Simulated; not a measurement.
# Generalised stacking fault on (110) of BePd (80 atoms): cost and accuracy of settings, part 2 of 2

One fixed geometry of generalised stacking fault on (110) of BePd (80 atoms) is solved on a ladder of settings. A setting counts as converged where the r.m.s. difference of forces stays under 1 % of the r.m.s. force.

Kohn-Sham DFT, PBE, PAW (set soft_2), plane waves.

The cell: 40 Be and 40 Pd. The cell is under 6 Å thick along one periodic direction. The host structure and its lattice constant were typed by rule, without a check against the phase diagram.

So far. Step 3 (Support functions low): Forces differ from the reference by 0.73 meV/Å r.m.s., 0.17 % of their size, well within a tolerance of 1 %; the energy by -1.6 meV/atom and the pressure by +0.025 GPa. It took 2.6 min and 14 cycles; the reference's time can't be set against it, since the two runs asked for unlike analyses. Step 4 (Functional PBEsol): Forces differ from the reference by 9.0 meV/Å r.m.s., 2.1 % of their size; the pressure by -6.0 GPa.

### 5. Cutoff 500 eV

The basis is enlarged, to see how much basis error the reference still holds. It goes from 420 to 500 eV.

This step: Kohn-Sham DFT, PBE, PAW (set soft_2), plane waves.

The input, input.yaml:

```yaml
crystal:
  lattice:
    - [5.626, 0.0, 0.0]
    - [0.0, 7.95637, 0.0]
    - [1.87531, 0.0, 19.89091]
  atoms:
    [... the 80 atom lines of step 2 ...]
kpoints:
  mp_grid: { grid: [4, 3, 1] }
hamiltonian:
  xc: pbe
scf:
  occupations: { method: fermi_dirac, width: 0.1 }
output:
  forces: true
  stress: true
  populations: true
  dos:
    method: { smearing: { sigma: 0.08 } }
    de: 0.1
    projected: { site_lists: { Be: [Be], Pd: [Pd] } }
  eigenvalues: true
basis:
  ecutwfc: "500 eV"
```

The run is started by

```sh
dft run input.yaml --threads 4 --pin off --max-ram 8192MiB --backend cpu --events-out ev --progress --plain --runs-dir out
```

Numbers of over 12 decimals in the logs are rounded to 6 here.

The program printed:

```text
[...]
Crystal: 80 atoms, lattice volume = 890.368 Å³
Basis set: ecut = 500 eV, 22651 PW (Γ), exchange–correlation on 90×120×300 points (8 copies of the dense FFT grid, shifted against one another)
Bands: 480, of which v1, the nominal top of the filled ones, is band 400 counted from 1 (399 counted from 0)
Symmetry: 1 space group operations
[...]
k-points: 7 of 12 (time reversal used)
[...]
SCF iter   1: F=—  HF=-282667.769393 eV  |F-HF|=—  |Δ(HF+E_count)|=         —  Δρ=3.18e-3  dr2=2.73e-1  ethr=1.77e-3  ⟨swp⟩=5.0  Hψ=12322  notcnv=0  defer=170
[...]
SCF iter   7: F=—  HF=-282667.761240 eV  |F-HF|=—  |Δ(HF+E_count)|=   1.62e-3  Δρ=4.52e-6  dr2=2.41e-7  ethr=4.73e-10  ⟨swp⟩=2.0  Hψ=4754  notcnv=0  defer=215
SCF iter   8: F=-282667.761239 eV  HF=-282667.761240 eV  |F-HF|=1.46e-8  |Δ(HF+E_count)|=   4.07e-8  Δρ=1.07e-6  dr2=1.91e-8  ethr=1.25e-11  ⟨swp⟩=10.3  Hψ=14696  notcnv=0
SCF 1 converged in 8 iterations: F = -282667.761239 eV  dr2 = 1.91e-8
[...]
SCF converged after 8 iterations
Free energy (F): -282667.761239 eV
[...]
Internal energy: -282666.782237 eV  (E = F + TS)
E sigma→0 (E₀):  -282667.271738 eV
Entropy (-TS):   -0.979003 eV (-12.238 meV/atom)
Fermi energy:    16.883921 eV
[...]
Σ components = -282667.761239   (vs F -282667.761239, Δ=0.00e0)
--- Forces (eV/Å), atoms counted from 1 ---
  atom   1  Be    -0.57551497    -0.03997752    -1.76736658
  atom   2  Pd     0.58781599    -0.01500264     1.40805160
  atom   3  Be    -0.66347030     0.10050382    -2.24706351
  atom   4  Pd     0.46808955     0.04146057     0.92720331
[...]
atom  80  Pd    -0.34823371     0.09369553    -0.81795548
  max |Σ_I F_I| component: 3.45e-5 eV/Å
--- Stress (GPa, compression-positive) ---
        3.909052       0.004235       1.588542
        0.004235       2.843749       0.023741
        1.588542       0.023741       7.493465
  P = ⅓ Tr σ = 4.7488 GPa (47.488 kbar)
--- Band table (eV; the first three rows and the last of 7) ---
[...]
--- Löwdin populations: 80 sites ---
  site symbol       q [e]
     0     Be      1.4032
     1     Pd     17.6194
     2     Be      1.4047
[...]
79     Pd     17.6167
  spilling = 0.049872 (of n_electrons = 800.000000)
```

Run time: 2.4 min. Hardware: 4 threads of Intel Xeon 6975P-C (Granite Rapids), shared host; peak memory 4.4 GiB.

Forces differ from the reference by 0.11 meV/Å r.m.s., 0.025 % of their size, well within a tolerance of 1 %; the energy by -1.2 meV/atom.

### 6. Support functions medium

The level medium is asked for. Here it resolves to the same grid and radius as in the run with support functions low, so the basis is not new.

This step: Kohn-Sham DFT, PBE, PAW (set soft_2), localised support functions (medium).

input.yaml, the sections that differ from step 5:

```yaml
scf:
  occupations: { method: fermi_dirac, width: 0.1 }
  eigensolver: { kind: { support_functions: { accuracy: medium } } }
  mixing: { beta: 0.4 }
  max_iter: 150
output:
  forces: true
  stress: true
# crystal, kpoints, hamiltonian: as in step 5
# basis: removed
```

The program printed:

```text
[...]
Crystal: 80 atoms, lattice volume = 890.368 Å³
Basis set: ecut = 420 eV, 17403 PW (Γ), exchange–correlation on 80×120×270 points (8 copies of the dense FFT grid, shifted against one another)
Bands: 480, of which v1, the nominal top of the filled ones, is band 400 counted from 1 (399 counted from 0)
Symmetry: 1 space group operations
k-points: 7 of 12 (time reversal used)
[...]
Eigensolver: Support functions (medium, 30×48×96 points, laid for a spacing of at most 0.220337 Å, radius 3.505198 Å, 1 species' potentials softened for the grid, 2 wholly corrected for its errors in the mean over positions, 2 with the egg-box correction, energy correction by stochastic trace)
[...]
SCF iter   1: F=—  HF=-282755.205381 eV  |F-HF|=—  |Δ(HF+E_count)|=         —  Δρ=2.21e-1  dr2=5.77e2  ethr=1.00e-1
[...]
SCF iter  13: F=—  HF=-282667.667318 eV  |F-HF|=—  |Δ(HF+E_count)|=   1.14e-2  Δρ=8.28e-6  dr2=6.44e-7  ethr=1.02e-10  κ⁻¹=1.2e-6(r=7)
SCF iter  14: F=-282667.676832 eV  HF=-282667.676832 eV  |F-HF|=2.76e-7  |Δ(HF+E_count)|=   9.51e-3  Δρ=6.85e-6  dr2=4.35e-7  ethr=8.04e-11
SCF 1 converged in 14 iterations: F = -282667.793966 eV  dr2 = 4.35e-7
[...]
SCF converged after 14 iterations
[...]
Free energy (F): -282667.793966 eV
[...]
Internal energy: -282666.815897 eV  (E = F + TS)
E sigma→0 (E₀):  -282667.304932 eV
Entropy (-TS):   -0.978069 eV (-12.226 meV/atom)
Fermi energy:    16.884655 eV
[...]
Σ components = -282667.793966   (vs F -282667.793966, Δ=0.00e0)
--- Forces (eV/Å), atoms counted from 1 ---
  atom   1  Be    -0.57480828    -0.03950893    -1.76740407
  atom   2  Pd     0.58802446    -0.01576499     1.41002987
  atom   3  Be    -0.66281860     0.10087937    -2.24662284
  atom   4  Pd     0.47037031     0.04149283     0.92959685
[...]
atom  80  Pd    -0.34915053     0.09318773    -0.81830602
  max |Σ_I F_I| component: 1.89e-2 eV/Å
--- Stress (GPa, compression-positive) ---
        3.950976       0.004088       1.587306
        0.004088       2.891830       0.024310
        1.587306       0.024310       7.527941
  P = ⅓ Tr σ = 4.7902 GPa (47.902 kbar)
--- Band table (eV; the first three rows and the last of 7) ---
[...]
```

Run time: 2.8 min. Hardware: 4 threads; peak memory 2.9 GiB; 11 min of CPU time.

Keys that differ from the reference: support_functions.accuracy = "medium", scf.max_iter = 150 and scf.mixing.beta = 0.4.

Forces differ from the reference by 0.73 meV/Å r.m.s., 0.17 % of their size, well within a tolerance of 1 %; the energy by -1.6 meV/atom and the pressure by +0.025 GPa. It took 2.8 min and 14 cycles; the reference's time can't be set against it, since the two runs asked for unlike analyses.

### 7. Γ point alone

Dropping to Γ tests how far the cell itself samples the zone.

This step: Kohn-Sham DFT, PBE, PAW (set soft_2), plane waves.

input.yaml, the sections that differ from step 6:

```yaml
kpoints:
  mp_grid: { grid: [1, 1, 1] }
scf:
  occupations: { method: fermi_dirac, width: 0.1 }
output:
  forces: true
  stress: true
  populations: true
  dos:
    method: { smearing: { sigma: 0.08 } }
    de: 0.1
    projected: { site_lists: { Be: [Be], Pd: [Pd] } }
  eigenvalues: true
# crystal, hamiltonian: as in step 6
```

The program printed:

```text
[...]
Crystal: 80 atoms, lattice volume = 890.368 Å³
Basis set: ecut = 420 eV, 17403 PW (Γ), exchange–correlation on 80×108×270 points (8 copies of the dense FFT grid, shifted against one another)
Bands: 480, of which v1, the nominal top of the filled ones, is band 400 counted from 1 (399 counted from 0)
Symmetry: 1 space group operations
[...]
k-points: 1
[...]
SCF iter   1: F=—  HF=-282646.208692 eV  |F-HF|=—  |Δ(HF+E_count)|=         —  Δρ=1.70e-2  dr2=2.94e0  ethr=1.77e-3  ⟨swp⟩=5.0  Hψ=1710  notcnv=0  defer=18
[...]
SCF iter   9: F=-282645.545902 eV  HF=-282645.545902 eV  |F-HF|=2.19e-8  |Δ(HF+E_count)|=   6.18e-8  Δρ=1.23e-6  dr2=2.92e-8  ethr=1.25e-11  ⟨swp⟩=9.0  Hψ=2087  notcnv=0
SCF 1 converged in 9 iterations: F = -282645.545902 eV  dr2 = 2.92e-8
[...]
SCF converged after 9 iterations
Free energy (F): -282645.545902 eV
[...]
Internal energy: -282644.094520 eV  (E = F + TS)
E sigma→0 (E₀):  -282644.820211 eV
Entropy (-TS):   -1.451382 eV (-18.142 meV/atom)
Fermi energy:    16.622177 eV
[...]
--- Forces (eV/Å), atoms counted from 1 ---
  atom   1  Be    -0.46857463    -0.03431393    -1.67215280
  atom   2  Pd     0.02911014     0.00562082     0.67637643
  atom   3  Be    -0.53802619     0.09399604    -2.18559450
  atom   4  Pd    -0.04892446     0.02258144     0.31782211
  atom   5  Be    -0.36599059    -0.13986493    -1.63113823
  atom   6  Pd     0.03317446    -0.19045527     0.49246691
  atom   7  Be    -0.50210706    -0.04416229    -1.92361906
  atom   8  Pd    -0.06899130    -0.17768761     0.21010668
  atom   9  Be     0.49870436     0.06145168     1.83283694
  atom  10  Pd     0.08044336    -0.00249648    -0.18827267
  atom  11  Be     0.46044506     0.10909096     1.69855832
  atom  12  Pd    -0.03275956    -0.08863945    -0.17693321
  atom  13  Be     0.07420135     0.00522523     0.34837697
  atom  14  Pd     0.09450656    -0.02153935     0.09731907
[...]
atom  79  Be    -0.21574670    -0.07170598    -0.23551012
  atom  80  Pd     0.19337332     0.07120025    -0.25266857
  max |Σ_I F_I| component: 1.29e-5 eV/Å
--- Stress (GPa, compression-positive) ---
       16.124823       0.001302       1.169717
        0.001302       0.764127       0.032933
        1.169716       0.032933       6.730871
  P = ⅓ Tr σ = 7.8733 GPa (78.733 kbar)
--- Band table (eV) ---
[...]
--- Löwdin populations: 80 sites ---
  site symbol       q [e]
     0     Be      1.2760
     1     Pd     17.5928
     2     Be      1.2761
[...]
79     Pd     17.5910
  spilling = 0.058336 (of n_electrons = 800.000000)
```

The job ended after 8.4 s (4 threads; peak memory 1.5 GiB).

Forces differ from the reference by 175 meV/Å r.m.s., 41 % of their size, far over a tolerance of 1 %; the energy by +276 meV/atom and the pressure by +3.1 GPa. The setting is coarser than the default on purpose.

### 8. What each setting buys

Differences are against the plane-wave reference (Kohn-Sham DFT, PBE, PAW (set soft_2), plane waves), whose r.m.s. force component is 0.428 eV/Å. Energies are set beside the reference only for runs with its functional, potentials and electron count. The program adds a Pulay correction for the finite basis to its stress, so pressure follows the cutoff otherwise than in a code without one. Times are for 4 threads of Intel Xeon 6975P-C (Granite Rapids), shared host. The reference's time includes the DOS and grids, which some other runs skip.

```csv
run,"Δ force, r.m.s. (meV/Å)",share of r.m.s. force (%),Δ energy (meV/atom),Δ pressure (GPa),cycles,time,host memory (GiB)
reference,-,-,-,-,8,1.8 min,4.9
support functions low,0.729,0.170,-1.61,0.0245,14,2.6 min,2.9
functional PBEsol,8.96,2.09,-,-6.03,8,1.7 min,4.9
cutoff 500 eV,0.106,0.0247,-1.20,-0.017,8,2.4 min,4.4
support functions medium,0.729,0.170,-1.61,0.0245,14,2.8 min,2.9
Γ point alone,175,40.9,276,3.11,9,8.4 s,1.5
```

### 9. What the reference run shows

With the settings judged, the reference run is read for its physics.

Neighbours are counted within 2.98 Å (Be-Be), 2.72 Å (Be-Pd), 3.16 Å (Pd-Pd), cutoffs set anew for this text.

Length of the force by element and coordination:

```csv
element,coordination,atoms,mean length of the force (eV/Å),spread,least,most
Be,all,40,0.469,0.760,0.0328,2.35
Be,12,4,1.84,0.0374,1.79,1.89
Be,13,4,2.12,0.136,2.01,2.35
Be,14,32,0.0915,0.0374,0.0328,0.231
Pd,all,40,0.349,0.425,0.0086,1.53
Pd,13,8,1.17,0.210,0.894,1.53
Pd,14,32,0.144,0.0634,0.0086,0.331
```

States in the cell by windows of 1 eV, zero at the Fermi level; the larger projections on atomic orbitals stand beside the total:

```csv
from (eV),to (eV),total,Pd d,Be s
-18,-10,0.0,0.0,0.0
-10,-9,2.1,0.0,1.9
-9,-8,7.5,0.4,6.4
-8,-7,14.3,3.0,9.6
-7,-6,57.4,39.6,13.8
-6,-5,82.5,73.5,3.3
-5,-4,82.6,75.5,2.5
-4,-3,104.7,96.5,4.1
-3,-2,89.5,77.2,6.3
-2,-1,23.5,13.8,4.2
-1,0,15.1,4.2,2.1
0,1,27.5,5.8,1.2
1,2,20.0,2.5,1.0
2,3,17.4,1.3,0.6
3,4,11.4,0.5,0.4
4,5,11.3,0.5,1.4
```

The stored curve holds about 479 of the 800 electrons; the rest, give or take the few that broadening carries across the Fermi level, lie in deeper levels below its range.

The levels nearest the highest filled one (over half full), pooled over k-points and spins:

```csv
level less the highest filled one (eV),occupation
-0.025,1.15
-0.0165,1.11
-0.0161,1.11
-0.0101,1.08
-0.0044,1.05
0,1.03
0.0082,0.985
0.0108,0.972
0.0124,0.965
0.0161,0.946
0.0171,0.941
0.0186,0.934
```

Valence density in the ca plane at fractional y = 0.000, with atoms of Be and Pd within 0.2 Å of it. It is the smooth field of the valence electrons, not physical close to the nuclei.

Values in units of 1e0 e/Å³, 8 rows by 16 columns, each cell a mean:
```
0.2 0.4 0.5 0.2 0.2 0.3 0.4 0.2 0.2 0.7 1.1 0.3 0.2 2.7 4.4 0.3
0.3 4.0 5.0 0.3 0.2 1.4 1.5 0.2 0.2 0.4 0.4 0.2 0.2 0.3 0.4 0.2
0.3 4.8 7.4 0.3 0.2 6.0 7.7 0.3 0.2 3.6 4.4 0.3 0.2 1.1 1.3 0.2
0.2 0.6 1.0 0.3 0.2 2.5 3.9 0.3 0.2 5.1 7.7 0.3 0.2 5.6 7.7 0.3
0.2 0.4 0.4 0.2 0.2 0.3 0.4 0.2 0.2 0.8 1.3 0.3 0.2 2.7 4.6 0.3
0.3 4.3 4.9 0.3 0.2 1.4 1.5 0.2 0.2 0.4 0.4 0.2 0.2 0.3 0.4 0.2
0.3 5.0 7.0 0.3 0.2 5.7 7.9 0.3 0.2 3.7 4.6 0.3 0.2 1.2 1.3 0.2
0.2 0.6 1.0 0.2 0.2 2.4 4.1 0.3 0.2 5.2 7.6 0.3 0.2 5.8 7.5 0.3
```
Columns run along c (16.0 Å, from fractional 0.00 to 0.80 of the cell), rows up along a (5.6 Å). Atoms in or near the plane, at fractional coordinates: Pd at (0.10, 0.22), Be at (0.00, 0.17), Pd at (0.10, 0.72), Be at (0.20, 0.93), Pd at (0.30, 0.15), Be at (0.20, 0.43), Pd at (0.30, 0.65), Be at (0.40, 0.87), Pd at (0.50, 0.08), Be at (0.40, 0.37), Pd at (0.50, 0.58), Be at (0.60, 0.80), Pd at (0.70, 0.02), Be at (0.60, 0.30) and more.

Electrostatic potential energy in the ca plane at fractional y = 0.000, with atoms of Be and Pd within 0.2 Å of it. With pseudopotentials it is smooth inside the atoms' cores, unlike the true potential.

Ten even steps from '0' (-52 eV) to '9' (18 eV), each cell a mean:
```
99999999973258999999855799755799999973115899
99998789974368999999732589999998557997557999
89974347998789987899843689999997325899999986
57862004899999743479987899878997436899999973
25862004899999620148999997434799878998789984
36885336899999620048999996201489999974347998
78998778997789853368999996200489999962004899
99999999974369987789877898533689999962004899
99999999973258999999743689877898778985336899
99986568986579999999732589999997436998778997
78963125899899865689865799999997325899999974
36861004899999731258998998656898657999999973
25873125899999620048999996312589989986568986
57897557999999731148999996100489999963125899
89999999985579975579999997311589999961004899
```
Columns run along c (16.0 Å, from fractional 0.00 to 0.80 of the cell; values clipped at the 3rd and 97th percentile), rows up along a (5.6 Å). Atoms in or near the plane, at fractional coordinates: Pd at (0.10, 0.22), Be at (0.00, 0.17), Pd at (0.10, 0.72), Be at (0.20, 0.93), Pd at (0.30, 0.15), Be at (0.20, 0.43), Pd at (0.30, 0.65), Be at (0.40, 0.87), Pd at (0.50, 0.08), Be at (0.40, 0.37), Pd at (0.50, 0.58), Be at (0.60, 0.80), Pd at (0.70, 0.02), Be at (0.60, 0.30) and more.

Forces differ by site in this geometry: Pd atoms with 13 neighbours bear 1.2 eV/Å on average, against 0.14 eV/Å for those with 14.

### 10. Structure statistics

These statistics describe the geometry on which the runs were made.

Density 8.61 g/cm³, 11.13 Å³ an atom.

g(r), total and by pair (bins of 0.1 Å):

```csv
r (Å),total,Be-Be,Be-Pd,Pd-Pd
1.95,0.00,0.00,0.00,0.00
2.05,0.42,0.00,0.84,0.00
2.15,0.00,0.00,0.00,0.00
2.25,0.00,0.00,0.00,0.00
2.35,0.04,0.00,0.08,0.00
2.45,11.30,0.00,22.70,0.00
2.55,0.00,0.00,0.00,0.00
2.65,0.00,0.00,0.00,0.00
2.75,1.12,2.65,0.00,1.84
2.85,5.13,9.88,0.00,10.70
2.95,0.38,0.71,0.00,0.80
3.05,0.21,0.10,0.38,0.00
3.15,0.00,0.00,0.00,0.00
3.25,0.00,0.00,0.00,0.00
3.35,0.29,0.62,0.00,0.54
3.45,0.02,0.00,0.00,0.08
3.55,0.00,0.00,0.00,0.00
3.65,0.00,0.00,0.00,0.00
3.75,0.00,0.00,0.00,0.00
3.85,0.12,0.00,0.24,0.00
3.95,5.89,11.80,0.00,11.80
4.05,0.30,0.59,0.00,0.59
4.15,0.08,0.16,0.00,0.16
4.25,0.00,0.00,0.00,0.00
4.35,0.09,0.18,0.00,0.18
4.45,0.61,0.18,1.04,0.18
4.55,0.01,0.00,0.02,0.00
4.65,8.70,0.16,17.20,0.24
4.75,0.08,0.16,0.04,0.08
4.85,2.62,5.23,0.00,5.26
4.95,0.08,0.15,0.04,0.11
5.05,0.40,0.00,0.81,0.00
5.15,0.00,0.00,0.00,0.00
5.25,0.00,0.00,0.00,0.00
5.35,0.00,0.00,0.00,0.00
5.45,0.24,0.47,0.00,0.47
5.55,0.46,0.09,0.81,0.11
5.65,1.48,3.02,0.00,2.91
5.75,0.14,0.24,0.00,0.32
5.85,0.00,0.00,0.00,0.00
5.95,0.31,0.40,0.22,0.40
6.05,0.08,0.00,0.16,0.00
6.15,4.86,0.19,9.54,0.19
6.25,3.59,6.97,0.00,7.40
```

Bonds by pair of elements; cutoffs follow the first minimum of g(r), held within bounds set by covalent radii, and pairs that aren't listed don't count as bonded (cutoffs were set anew for this text, so counts can differ from the run's own analysis):

```csv
pair A-B,cutoff (Å),bonds,mean length (Å),spread (Å),shortest (Å),B about A,A about B
Be-Be,2.98,118,2.82,0.036,2.77,5.9,5.9
Be-Pd,2.72,312,2.43,0.063,2.01,7.8,7.8
Pd-Pd,3.16,120,2.82,0.04,2.78,6,6
```

How many atoms have how many bonded neighbours:

```csv
element,mean,12,13,14
Be,13.7,4,4,32
Pd,13.8,0,8,32
```

By these cutoffs 80 % of Be atoms have 14 and 80 % of Pd atoms have 14 bonded neighbours.

Local excerpt of 15 atoms (numbers count through the whole input) about Be1, which has 12 bonded neighbours where the commonest count for Be is 14; x, y, z are measured from there.

```csv
atom,x,y,z,distance (Å),bonds,Fx,Fy,Fz (eV/Å)
Be1,0.00,0.00,0.00,0.00,12,-0.58,-0.04,-1.77
Pd4,0.45,-0.01,2.01,2.06,13,0.47,0.04,0.93
Pd74,1.39,1.98,0.00,2.42,13,-0.41,0.08,-1.00
Pd78,1.40,-1.99,0.02,2.43,13,-0.64,-0.05,-1.22
Pd62,1.40,0.00,-1.99,2.43,14,-0.17,-0.02,-0.01
Pd76,-1.41,1.98,0.01,2.44,13,-0.59,0.02,-0.98
Pd64,-1.44,-0.01,-1.97,2.44,14,0.28,0.07,-0.15
Pd80,-1.43,-2.00,-0.01,2.46,13,-0.35,0.09,-0.82
Be3,2.80,-0.02,0.03,2.80,13,-0.66,0.10,-2.25
Be73,-0.02,1.98,-1.97,2.80,14,-0.04,0.00,-0.08
Be77,-0.01,-1.99,-2.00,2.82,14,-0.08,-0.01,0.04
Be3,-2.83,-0.02,0.03,2.83,13,-0.66,0.10,-2.25
Be11,-0.96,1.97,2.01,2.97,12,0.57,0.10,1.80
Be19,-0.95,-2.00,2.00,2.98,12,0.53,0.03,1.75
Pd2,-2.35,-0.01,1.98,3.08,13,0.59,-0.02,1.41
```

The column of bonds counts only the pairs Be-Be within 2.98 Å, Be-Pd within 2.72 Å, Pd-Pd within 3.16 Å; other neighbours, such as metal atoms beside each other in a compound, aren't counted, and periodic images can show an atom twice.

### 11. Results

```
free energy per atom        : -3533.3458 eV/atom
density                     : 8.611 g/cm³
pressure                    : 4.766 GPa
r.m.s. force component      : 0.4284 eV/Å
wall time of the 6 DFT runs : 11 min
```

Tightening the reference moves its forces by 0.025 % with a cutoff of 500 eV, within the tolerance. No finished run tests a denser k-mesh on its own, so convergence there is open, and in a cell without a clear gap sampling can be the largest error. Of the other numerical variants, support functions low (0.17 %) and support functions medium (0.17 %) stay within 1 % of the reference; Γ point alone (41 %) lies over 1 %. The change to functional PBEsol moves the forces by 9.0 meV/Å r.m.s. (2.1 %). At 80 atoms the fastest of the runs at a preset level, support functions low, takes roughly 1.5 times the time of plane waves (whose run also made extra analyses, so the like-for-like ratio is larger), in 14 SCF cycles against 8. Differences between support functions and plane waves include what basis error the plane-wave run still has.

83 levels are partly filled, by over 2 % (on the run's k-points), as in a metal. Forces differ by site in this geometry: Pd atoms with 13 neighbours bear 1.2 eV/Å on average, against 0.14 eV/Å for those with 14. With the cutoffs above, 80 % of Be atoms have 14 and 80 % of Pd atoms have 14 bonded neighbours.

What to keep in mind: The geometry was built by rule, was displaced at random and isn't relaxed at this level: its force components are 0.43 eV/Å r.m.s. The stress is far from hydrostatic: its diagonal is 3.9, 2.9, 7.5 GPa, compression counted positive. The pressure of 4.8 GPa belongs to a cell and atoms that aren't relaxed at this level.

[Logs are printed without paths, hosts, clocks, repeated set-up lines and the standing remarks that a program may print on its own settings, such as how far it seeks lower states.]

[Hosts, paths, dates, database ids (printed as entryN), source tags and the programs' standing remarks are cut or masked in the printed files.]
